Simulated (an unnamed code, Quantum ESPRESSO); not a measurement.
# LiH: heat capacity C_V against temperature, fitted and tested on a withheld row

The database entry behind the starting cell differs from later determinations by our own check (the deuteride, about 0.2 % short), so it need not match the best structure at ambient conditions.

System: LiH, 1 Li and 1 H in the cell, space group Fm-3m. Cell as run: a = 2.764, b = 2.764, c = 2.764 Å, angles 60.0, 60.0, 60.0°, 2 atoms.

Method: DFT LDA, scalar-relativistic, plane waves, PseudoDojo norm-conserving pseudopotentials (Quantum ESPRESSO 7.5). Settings shared by all rows: cutoff 74 Ry, 12×12×12 k-mesh, fixed occupations, 4×4×4 q-mesh, acoustic sum rule “simple”, DOS mesh 20×20×20. These are harmonic frequencies at zero temperature: anharmonic shifts and linewidths and thermal expansion are left out. The unnamed code's log warns that force constants on this k mesh are to be taken as unconverged, an error that the frequencies of both programs share. The cutoff lies under the value recommended for these files.

Harmonic thermodynamic functions per atom, summed over the density of states scaled to three modes an atom; melting is ignored.

The table, with one value held back:

| temperature (K) | heat capacity C_V (J/mol-atom/K) |
| --- | --- |
| 0 | 0.00 |
| 50 | 0.24 |
| 100 | 2.51 |
| 200 | 8.40 |
| 300 | 13.02 |
| 400 | 16.37 |
| 500 | 18.66 |
| 600 | 20.21 |
| 700 | 21.28 |
| 800 | ? |
| 900 | 22.59 |
| 1000 | 23.00 |

What heat capacity C_V should the row at temperature = 800 K hold? Fit a suitable law to the other rows.

**Law.** At high temperature the harmonic heat capacity approaches 3R as C_V = 3R (1 − Θ²/20T²), a straight line in 1/T², with Θ the second-moment Debye temperature. Only rows above 0.85 × 3R are used. In symbols, C_V = c0 + c1 (10⁴/T²), with heat capacity C_V in J/mol-atom/K.

**Fit.** Least squares on 3 rows: the means are 0.0142513 for 10⁴/T² and 22.29 for the value; the sums about the means are Sxx = 5.9609e-5 and Sxy = -0.00980828. So c1 = Sxy/Sxx = -164.545 and c0 = 22.29 − c1 × 0.0142513 = 24.635.

| temperature (K) | 10⁴/T² | computed | fit | computed − fit |
| --- | --- | --- | --- | --- |
| 700 | 0.020408 | 21.28 | 21.277 | 0.003 |
| 900 | 0.012346 | 22.59 | 22.604 | -0.014 |
| 1000 | 0.01 | 23.00 | 22.990 | 0.010 |

The intercept, 24.64, stands against 3R = 24.94 J/(mol K). From the slope, Θ = √(−20 × 10⁴ c1 / c0) = 1160 K. The 1/T⁴ term that the line leaves out flattens the slope, so this Θ is somewhat low.

**Prediction.** At temperature = 800 K, 10⁴/T² = 0.015625, so the law predicts 22.064 J/mol-atom/K. The computed value is 22.04 J/mol-atom/K, 0.024 below the prediction (0.1 % of it). The row lies between fitted rows, so this is an interpolation.

Measured cost of this study's runs, whether or not they are used above (LDA, LiH, 2 atoms, k-mesh 12×12×12, cutoff 74 Ry), on shared hosts:

| program | run | q-mesh | hardware | wall time |
| --- | --- | --- | --- | --- |
| Quantum ESPRESSO's pw.x | SCF | – | 4 MPI ranks of Arm Neoverse V2 | 1.6 s |
| Quantum ESPRESSO's ph.x | phonons by linear response | 4×4×4 | 4 MPI ranks of Arm Neoverse V2 | 4.6 min |
| Quantum ESPRESSO's matdyn.x | phonon density of states | 4×4×4 | 1 thread of Arm Neoverse V2 | 15 s |

Each time is that of one step. Some steps read the files of earlier runs, which need not all be listed here.

[Hosts, paths, dates, database ids (printed as entryN), source tags and the programs' standing remarks are cut or masked in the printed files.]
